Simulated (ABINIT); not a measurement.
# Excitons of GaP (F-43m): kernels and approximations, part 3 of 3

How far does the k mesh set the exciton binding of GaP (F-43m)?

ABINIT 10.8.3; PBE and many-body steps on it, plane waves. Known limits of the many-body steps: not at the basis limit; no spin-orbit coupling; coarse k mesh; bindings not settled in the k mesh.

So far. Step 10 (Empty states on the mesh, 8×8×8 mesh, 25 bands): On this mesh the gap is 1.639 eV. Step 11 (k mesh (8×8×8)): The lowest state lies at 2.532 eV, 0.139 eV under the direct gap.

**12. Empty states on the mesh, 10×10×10 mesh, 25 bands**

This step: DFT, PBE, plane waves, norm-conserving pseudopotentials.

run.abi reads:

```
acell 3*1.0 Angstrom
rprim 
  0.000000000000 2.725250000000 2.725250000000
  2.725250000000 0.000000000000 2.725250000000
  2.725250000000 2.725250000000 0.000000000000
ntypat 2
znucl 31 15
natom 2
typat 1 2
xred 
  0.000000000000 0.000000000000 0.000000000000
  0.250000000000 0.250000000000 0.250000000000
pp_dirpath "pseudos"
pseudos "Ga.upf, P.upf"
ecut 45
ngkpt 10 10 10
nshiftk 1
shiftk 0 0 0
kptopt 1
chksymbreak 0
iscf -2
irdden 1
istwfk *1
nband 25
nbdbuf 4
tolwfr 1e-09
nstep 60
prtvol 0
indata_prefix "in"
outdata_prefix "out"
tmpdata_prefix "tmp"
```

Launch:

```sh
$ OMP_NUM_THREADS=1 mpirun -n 4 abinit run.abi > log
```

Numbers of over 12 decimals in the logs are rounded to 6 here.

The log of the run:

```text
.Version 10.8.3 of ABINIT. v10.8.2 released Aug 2026.

 Symmetries : space group F-4 3 m (#216); Bravais cF (face-center cubic)
[... echo of the input left out ...]
== DATASET  1 ==================================================================
-   mpi_nproc: 4, omp_nthreads: 1 (-1 if OMP is not activated)

--- !DatasetInfo
iteration_state: {dtset: 1, }
dimensions: {natom: 2, nkpt: 47, mband: 25, nsppol: 1, nspinor: 1, nspden: 1, mpw: 3959, }
cutoff_energies: {ecut:  45.0, pawecutdg:  -1.0, }
[...]
-0.33967   -0.26715    0.19210    0.19210    0.19210    0.25859    0.33486    0.33486
   0.33486    0.51575    0.54973    0.54973    0.64970    0.64970    0.64970    0.77415
   1.08221
 prteigrs : prtvol=0 or 1, do not print more k-points.

== END DATASET(S) ==============================================================
================================================================================

 -outvars: echo values of variables after computation  --------
            nband          25
             nkpt          47
          spgroup         216
 [... the other variables as echoed above ...]

 Calculation completed.
```

Wall time 19 s (4 MPI ranks of Arm Neoverse V2, shared host); peak memory 0.33 GiB.

This step gave:

```yaml
gap: 1.602 eV
k_of_the_valence_top: 0, 0, 0
k_of_the_conduction_bottom: 0.4, 0.4, 0
least_direct_gap: 1.809 eV
k_points_computed: 47
lowest_point_of_the_top_converged_band_above_the_valence_top: 11.94 eV
```

On this mesh the gap is 1.602 eV.

**13. k mesh (10×10×10)**

This step: Bethe-Salpeter equation on PBE with a scissors shift, plane waves, norm-conserving pseudopotentials.

Edit run.abi of step 12 so:

```diff
@@ -20,10 +20,21 @@
 chksymbreak 0
-iscf -2
+istwfk *1
+occopt 1
+irdwfk 1
+optdriver 99
+bs_calctype 1
+mbpt_sciss 0.862 eV
+bs_loband 11
+nband 14
+bs_exchange_term 1
+bs_coulomb_term 21
+bs_coupling 0
+bs_algorithm 1
+bs_freq_mesh 0 6 0.05 eV
+zcut 0.1 eV
+ecuteps 3
+ecutwfn 22.5
+inclvkb 2
+mdf_epsinf 10.66
 irdden 1
-istwfk *1
-nband 25
-nbdbuf 4
-tolwfr 1e-09
-nstep 60
-prtvol 0
 indata_prefix "in"
```

The log of the run:

```text
.Version 10.8.3 of ABINIT. v10.8.2 released Aug 2026.

 Symmetries : space group F-4 3 m (#216); Bravais cF (face-center cubic)
[... echo of the input left out ...]
== DATASET  1 ==================================================================
-   mpi_nproc: 4, omp_nthreads: 1 (-1 if OMP is not activated)

--- !DatasetInfo
iteration_state: {dtset: 1, }
dimensions: {natom: 2, nkpt: 47, mband: 14, nsppol: 1, nspinor: 1, nspden: 1, mpw: 1411, }
cutoff_energies: {ecut:  22.5, pawecutdg:  -1.0, }
[...]
Writing KS-RPA macroscopic dielectric function without local fields to file: out_RPA_NLF_MDF
 Writing GW-RPA macroscopic dielectric function without local fields to file: out_GW_NLF_MDF
 Writing EXC Macroscopic dielectric function to file: out_EXC_MDF

== END DATASET(S) ==============================================================
================================================================================

 -outvars: echo values of variables after computation  --------
           etotal      0.0000000000E+00
            nband          14
             nkpt          47
          spgroup         216
 [... the other variables as echoed above ...]

 Calculation completed.
```

It took 4.5 min on 4 MPI ranks; peak memory 0.95 GiB; 18 min of CPU time.

Numbers from this step:

| Item | Value |
| --- | --- |
| direct gap of the transition levels | 2.671 eV |
| transitions in the window | 3000 |
| first strong exciton (over a fiftieth of the strongest listed) | 2.559 eV |
| lowest state | 2.559 eV |
| binding of the lowest state below the direct gap | 0.1121 eV |
| Coulomb term of one mesh cell | 0.1117 eV |

The binding is 1.0 times the screened Coulomb term of one mesh cell (0.11 eV), so it is not shown settled.

The lowest state lies at 2.559 eV, 0.112 eV under the direct gap.

The ε₂ has structure finer than the step of the table below, so its rows give means over 0.2 eV, whole bins alone (the curve runs from 0 to 5.95 eV). Peaks (eV: height): BSE 3.50: 21.7, 4.55: 19.1, 5.10: 28.1; no electron-hole interaction 3.65: 16.8, 5.30: 35.9; Kohn-Sham, no shift 2.80: 16.8, 4.45: 35.8, 5.40: 14.5.

Mean over the three Cartesian directions of q; broadening 0.1 eV; transition window only. Limits: finite bands, cutoff and mesh; no spin-orbit coupling; exciton not shown settled in the k mesh. ε₂ against photon energy; means over each step:

```csv
photon energy (eV),BSE,no electron-hole interaction,"Kohn-Sham, no shift"
0.2,0.0147,0.0118,0.0240
0.4,0.0299,0.0239,0.0493
0.6,0.0461,0.0368,0.0776
0.8,0.0640,0.0508,0.111
1.0,0.0845,0.0665,0.154
1.2,0.109,0.0846,0.216
1.4,0.139,0.106,0.327
1.6,0.177,0.133,0.669
1.8,0.232,0.169,1.71
2.0,0.317,0.220,1.08
2.2,0.489,0.307,1.28
2.4,1.16,0.523,3.36
2.6,2.19,1.49,7.56
2.8,1.38,1.32,13.8
3.0,2.24,1.11,7.98
3.2,7.32,2.30,8.24
3.4,14.0,6.45,11.1
3.6,15.2,12.6,11.7
3.8,8.44,9.74,16.2
4.0,12.0,7.15,14.4
4.2,12.9,11.0,18.6
4.4,15.8,11.0,31.6
4.6,16.9,15.0,18.8
4.8,15.3,15.0,8.61
5.0,23.3,16.2,6.09
5.2,22.7,28.1,8.93
5.4,9.49,24.9,13.0
5.6,5.10,11.0,6.14
5.8,5.16,6.06,2.46
```

The window of bands is narrower than in the first exciton run, so this row is not like for like with it.

**14. Empty states on the mesh, 12×12×12 mesh, 25 bands**

This step: DFT, PBE, plane waves, norm-conserving pseudopotentials.

run.abi reads:

```
acell 3*1.0 Angstrom
rprim 
  0.000000000000 2.725250000000 2.725250000000
  2.725250000000 0.000000000000 2.725250000000
  2.725250000000 2.725250000000 0.000000000000
ntypat 2
znucl 31 15
natom 2
typat 1 2
xred 
  0.000000000000 0.000000000000 0.000000000000
  0.250000000000 0.250000000000 0.250000000000
pp_dirpath "pseudos"
pseudos "Ga.upf, P.upf"
ecut 45
ngkpt 12 12 12
nshiftk 1
shiftk 0 0 0
kptopt 1
chksymbreak 0
iscf -2
irdden 1
istwfk *1
nband 25
nbdbuf 4
tolwfr 1e-09
nstep 60
prtvol 0
indata_prefix "in"
outdata_prefix "out"
tmpdata_prefix "tmp"
```

The log of the run:

```text
.Version 10.8.3 of ABINIT. v10.8.2 released Aug 2026.

 Symmetries : space group F-4 3 m (#216); Bravais cF (face-center cubic)
[... echo of the input left out ...]
== DATASET  1 ==================================================================
-   mpi_nproc: 4, omp_nthreads: 1 (-1 if OMP is not activated)

--- !DatasetInfo
iteration_state: {dtset: 1, }
dimensions: {natom: 2, nkpt: 72, mband: 25, nsppol: 1, nspinor: 1, nspden: 1, mpw: 3972, }
cutoff_energies: {ecut:  45.0, pawecutdg:  -1.0, }
[...]
-0.33967   -0.26715    0.19210    0.19210    0.19210    0.25859    0.33486    0.33486
   0.33486    0.51575    0.54973    0.54973    0.64970    0.64970    0.64970    0.77415
   1.08221
 prteigrs : prtvol=0 or 1, do not print more k-points.

== END DATASET(S) ==============================================================
================================================================================

 -outvars: echo values of variables after computation  --------
            nband          25
             nkpt          72
          spgroup         216
 [... the other variables as echoed above ...]

 Calculation completed.
```

The job ended after 28 s (4 MPI ranks; peak memory 0.37 GiB; 1.9 min of CPU time).

Numbers from this step:

```yaml
gap: 1.590 eV
k_of_the_valence_top: 0, 0, 0
k_of_the_conduction_bottom: 0.4167, 0.4167, 0
least_direct_gap: 1.809 eV
k_points_computed: 72
lowest_point_of_the_top_converged_band_above_the_valence_top: 11.80 eV
```

On this mesh the gap is 1.590 eV.

**15. k mesh (12×12×12)**

This step: Bethe-Salpeter equation on PBE with a scissors shift, plane waves, norm-conserving pseudopotentials.

Edit run.abi of step 14 so:

```diff
@@ -20,10 +20,21 @@
 chksymbreak 0
-iscf -2
+istwfk *1
+occopt 1
+irdwfk 1
+optdriver 99
+bs_calctype 1
+mbpt_sciss 0.862 eV
+bs_loband 11
+nband 14
+bs_exchange_term 1
+bs_coulomb_term 21
+bs_coupling 0
+bs_algorithm 1
+bs_freq_mesh 0 6 0.05 eV
+zcut 0.1 eV
+ecuteps 3
+ecutwfn 22.5
+inclvkb 2
+mdf_epsinf 10.66
 irdden 1
-istwfk *1
-nband 25
-nbdbuf 4
-tolwfr 1e-09
-nstep 60
-prtvol 0
 indata_prefix "in"
```

The log of the run:

```text
.Version 10.8.3 of ABINIT. v10.8.2 released Aug 2026.

 Symmetries : space group F-4 3 m (#216); Bravais cF (face-center cubic)
[... echo of the input left out ...]
== DATASET  1 ==================================================================
-   mpi_nproc: 4, omp_nthreads: 1 (-1 if OMP is not activated)

--- !DatasetInfo
iteration_state: {dtset: 1, }
dimensions: {natom: 2, nkpt: 72, mband: 14, nsppol: 1, nspinor: 1, nspden: 1, mpw: 1411, }
cutoff_energies: {ecut:  22.5, pawecutdg:  -1.0, }
[...]
Writing KS-RPA macroscopic dielectric function without local fields to file: out_RPA_NLF_MDF
 Writing GW-RPA macroscopic dielectric function without local fields to file: out_GW_NLF_MDF
 Writing EXC Macroscopic dielectric function to file: out_EXC_MDF

== END DATASET(S) ==============================================================
================================================================================

 -outvars: echo values of variables after computation  --------
           etotal      0.0000000000E+00
            nband          14
             nkpt          72
          spgroup         216
 [... the other variables as echoed above ...]

 Calculation completed.
```

The job ended after 16 min (4 MPI ranks; peak memory 1.6 GiB).

This step gave:

* direct gap of the transition levels: 2.671 eV
* transitions in the window: 5184
* first strong exciton (over a fiftieth of the strongest listed): 2.577 eV
* lowest state: 2.577 eV
* binding of the lowest state below the direct gap: 0.09366 eV
* Coulomb term of one mesh cell: 0.09312 eV

The binding is 1.0 times the screened Coulomb term of one mesh cell (0.09 eV), so it is not shown settled.

The lowest state lies at 2.577 eV, 0.094 eV under the direct gap.

The window of bands is narrower than in the first exciton run, so this row is not like for like with it.

**16. Triplet (no exchange term)**

Edit run.abi of step 15 so:

```diff
@@ -15,3 +15,3 @@
 ecut 45
-ngkpt 12 12 12
+ngkpt 4 4 4
 nshiftk 1
@@ -27,5 +27,5 @@
 bs_loband 11
-nband 14
-bs_exchange_term 1
-bs_coulomb_term 21
+nband 15
+bs_exchange_term 0
+bs_coulomb_term 11
 bs_coupling 0
@@ -37,4 +37,3 @@
 inclvkb 2
-mdf_epsinf 10.66
-irdden 1
+irdscr 1
 indata_prefix "in"
```

The log of the run:

```text
.Version 10.8.3 of ABINIT. v10.8.2 released Aug 2026.

 Symmetries : space group F-4 3 m (#216); Bravais cF (face-center cubic)
[... echo of the input left out ...]
== DATASET  1 ==================================================================
-   mpi_nproc: 4, omp_nthreads: 1 (-1 if OMP is not activated)

--- !DatasetInfo
iteration_state: {dtset: 1, }
dimensions: {natom: 2, nkpt: 8, mband: 15, nsppol: 1, nspinor: 1, nspden: 1, mpw: 1411, }
cutoff_energies: {ecut:  22.5, pawecutdg:  -1.0, }
[...]
Writing KS-RPA macroscopic dielectric function without local fields to file: out_RPA_NLF_MDF
 Writing GW-RPA macroscopic dielectric function without local fields to file: out_GW_NLF_MDF
 Writing EXC Macroscopic dielectric function to file: out_EXC_MDF

== END DATASET(S) ==============================================================
================================================================================

 -outvars: echo values of variables after computation  --------
           etotal      0.0000000000E+00
            nband          15
             nkpt           8
          spgroup         216
 [... the other variables as echoed above ...]

 Calculation completed.
```

Elapsed: 5.6 s, on 4 MPI ranks; peak memory 0.31 GiB.

The lowest triplet lies at 2.489 eV; without spin-orbit coupling triplets are dark, so no spectrum is read.

**17. First band above the last**

Edit run.abi of step 16 so:

```diff
@@ -26,5 +26,5 @@
 mbpt_sciss 0.862 eV
-bs_loband 11
+bs_loband 16
 nband 15
-bs_exchange_term 0
+bs_exchange_term 1
 bs_coulomb_term 11
@@ -33,3 +33,3 @@
 bs_freq_mesh 0 6 0.05 eV
-zcut 0.1 eV
+zcut 0.15 eV
 ecuteps 3
```

The log of the run:

```text
.Version 10.8.3 of ABINIT. v10.8.2 released Aug 2026.

 Symmetries : space group F-4 3 m (#216); Bravais cF (face-center cubic)
================================================================================
 Values of the parameters that define the memory need of the present run
     intxc =       0    ionmov =       0      iscf =       7    lmnmax =       6
     lnmax =       6     mgfft =      32  mpssoang =       3    mqgrid =    3001
     natom =       2  nloc_mem =       1    nspden =       1   nspinor =       1
    nsppol =       1      nsym =      24    n1xccc =    2501    ntypat =       2
    occopt =       1   xclevel =       2
-    mband =          15        mffmem =           1         mkmem =           2
       mpw =        1411          nfft =       32768          nkpt =           8
================================================================================
  Rough estimation (10% accuracy) of disk space for files :
================================================================================

--------------------------------------------------------------------------------
------------- Echo of variables that govern the present computation ------------
--------------------------------------------------------------------------------
 -outvars: echo values of preprocessed input variables --------
            acell      1.8897261259E+00  1.8897261259E+00  1.8897261259E+00 Bohr

     bs_algorithm           1
     bs_freq_mesh      0.00000000E+00  2.20495933E-01  1.83746611E-03 Hartree
        bs_loband          16
      chksymbreak           0
             ecut      2.25000000E+01 Hartree
          ecuteps      3.00000000E+00 Hartree
          ecutwfn      2.25000000E+01 Hartree
-          fftalg         312
           irdscr           1
[...]
Together with 24 symmetry operations and time-reversal symmetry
 yields    64 points in the full Brillouin Zone.

 vcoul_init : cutoff-mode = AUXILIARY_FUNCTION
 q-points for optical limit:   1
     1)      0.000010    0.000020    0.000030
 setmesh: FFT mesh size selected  =    24x   24x   24
          total number of points  =        13824

 ==== Fundamental parameters for the solution of the Bethe-Salpeter equation: ====
 Algorithm: Direct diagonalization.
 Dimension of the v, W matrices,  npweps  = 65
 Cutoff for the wavefunctions,    npwwfn  = 1411
 Number of k-points in the IBZ,   nkibz   = 8
 Highest empty band included,     nband   = 15
 === Spin UP ===
 Number of resonant transitions          0
 Lowest occupied state                   16
 Highest occupied state                  13
 Lowest unoccupied state                 14
 Highest unoccupied state                15
 Minimum frequency [eV]           Emin    =   0.00
 Maximum frequency [eV]           Emax    =   6.00
 Frequency step [eV]              dE      =   0.05
 Lorentzian broadening [eV]       eta     =   0.15
 RPA L0 with KS energies and KS wavefunctions
 Scissors operator energy [eV] =          0.86
 Local fields effects (v term) included
 Excitonic effects (W term) included
 Full W_GG' included
 W is read from an external SCR file
 Resonant-only calculation (Hermitian case)

 Calculating epsilon_Macro(q-->0,w), along the following directions:
 q = (  0.946444  0.000000  0.000000) [r.l.u.]
 q = (  0.000000  0.946444  0.000000) [r.l.u.]
 q = (  0.000000  0.000000  0.946444) [r.l.u.]
 q = (  0.000000  0.819644  0.819644) [r.l.u.]
 q = (  0.819644  0.000000  0.819644) [r.l.u.]
 q = (  0.819644  0.819644  0.000000) [r.l.u.]
 Number of electrons calculated from density =   25.6824; Expected =   26.0000
 average of density, n =  0.094013
 r_s =    1.3643
 omega_plasma =   29.5767 [eV]

. Writing resonant excitonic Hamiltonian on file out_BSR; file size=   0.00 [Gb].

--- !ERROR
message: |
    Wrong number of transitions: my_hsize= 0

--- !ERROR
message: |
    Wrong number of transitions: my_hsize= 0

--- from the log ---
Wrong number of transitions: my_hsize= 0
```

Wall time 1.9 s (4 MPI ranks); peak memory 0.09 GiB.

The run stopped with an error after 1.9 s.

The program's words: Wrong number of transitions: my_hsize= 0

The fault put into this input: a window without a filled band.

**18. The runs together**

Times are wall times on 4 MPI ranks of Arm Neoverse V2, shared host, good to a factor of about two.

```csv
run,mesh,transitions,broadening (eV),direct gap (eV),lowest state (eV),binding (eV),mesh cell's term (eV),tallest peak (eV),height,time
excitons,4×4×4,384,0.1,2.671,2.521,0.150,0.164,3.40,108,5.6 s
model screening,4×4×4,192,0.1,2.671,2.413,0.258,0.279,3.35,104,3.2 s
k mesh (6×6×6),6×6×6,648,0.1,2.671,2.488,0.182,0.186,3.40,56.1,12 s
k mesh (8×8×8),8×8×8,1536,0.1,2.671,2.532,0.139,0.140,3.45,28.6,64 s
k mesh (10×10×10),10×10×10,3000,0.1,2.671,2.559,0.112,0.112,5.10,28.1,4.5 min
k mesh (12×12×12),12×12×12,5184,0.1,2.671,2.577,0.094,0.093,5.10,25.0,16 min
triplet (no exchange term),4×4×4,384,0.1,2.671,2.489,0.182,0.164,-,-,5.6 s
```

**19. Results**

```json
{
  "excitons": "lowest state 2.521 eV (not settled in the k mesh)",
  "model screening": "lowest state 2.413 eV (not settled in the k mesh)",
  "k mesh (6×6×6)": "lowest state 2.488 eV (not settled in the k mesh)",
  "k mesh (8×8×8)": "lowest state 2.532 eV (not settled in the k mesh)",
  "k mesh (10×10×10)": "lowest state 2.559 eV (not settled in the k mesh)",
  "k mesh (12×12×12)": "lowest state 2.577 eV (not settled in the k mesh)",
  "triplet (no exchange term)": "lowest state 2.489 eV (not settled in the k mesh)"
}
```

What this shows: On the 4×4×4 mesh the lowest exciton lies at 2.521 eV, 0.150 eV below the direct gap; one cell of the mesh carries a screened Coulomb term of 0.16 eV, so this binding is not shown settled. Between the two densest meshes the binding falls by 0.99 of the fall in the mesh cell's term (the screened Coulomb energy of a charge repeated on the supercell that the mesh stands for). The binding is still 1.0 times that term, so the mesh does not resolve the exciton and no limit can be drawn. Model screening, against «excitons (4×4×4)»: the lowest state moves by −0.108 eV (keys changed: nband, bs_coulomb_term, irdscr, mdf_epsinf and irdden). k mesh (6×6×6), against «model screening (4×4×4)»: the lowest state moves by +0.076 eV (keys changed: ngkpt). k mesh (8×8×8), against «k mesh (6×6×6)»: the lowest state moves by +0.043 eV (keys changed: ngkpt). k mesh (10×10×10), against «k mesh (8×8×8)»: the lowest state moves by +0.027 eV (keys changed: ngkpt). k mesh (12×12×12), against «k mesh (10×10×10)»: the lowest state moves by +0.018 eV (keys changed: ngkpt). Triplet (no exchange term), against «excitons (4×4×4)»: the lowest state moves by −0.032 eV (keys changed: bs_exchange_term). Triplets are dark. A rigid shift treats all transitions alike. In the G0W0 table the openings from the upper filled bands to the empty bands at the same k run from +0.68 to +0.88 eV (median +0.88), where the shift is +0.86 eV, so peaks stand off by such differences. Lines within a few meV of each other can be one level split by numerical noise, or distinct levels. Screening is static and electronic alone, and only transitions inside the band window count. The 4×4×4 mesh is coarse for this cell, which bears on the long-range parts of exchange and screening. The many-body steps are scalar-relativistic: spin-orbit coupling is not in them.

[Paths, hosts, dates, memory and timing lines, banners, echoed tables and standing remarks are left out of the program output.]

[Logs are printed without paths, hosts, clocks, repeated set-up lines and the standing remarks that a program may print on its own settings, such as how far it seeks lower states.]

[Runs of the session that timed out or met a known fault of the program may be left out.]

[Hosts, paths, dates, database ids (printed as entryN), source tags and the programs' standing remarks are cut or masked in the printed files.]

[G0W0 gaps are taken among the corrected bands and points alone; a level outside them can change the order at an edge.]

[Where the unnamed code stands beside ABINIT at settings called matched, ABINIT's density can come from a denser mesh and the files from another edition; pairs whose starting gaps differed by over 0.03 eV were left out, so agreement reads better than it is.]
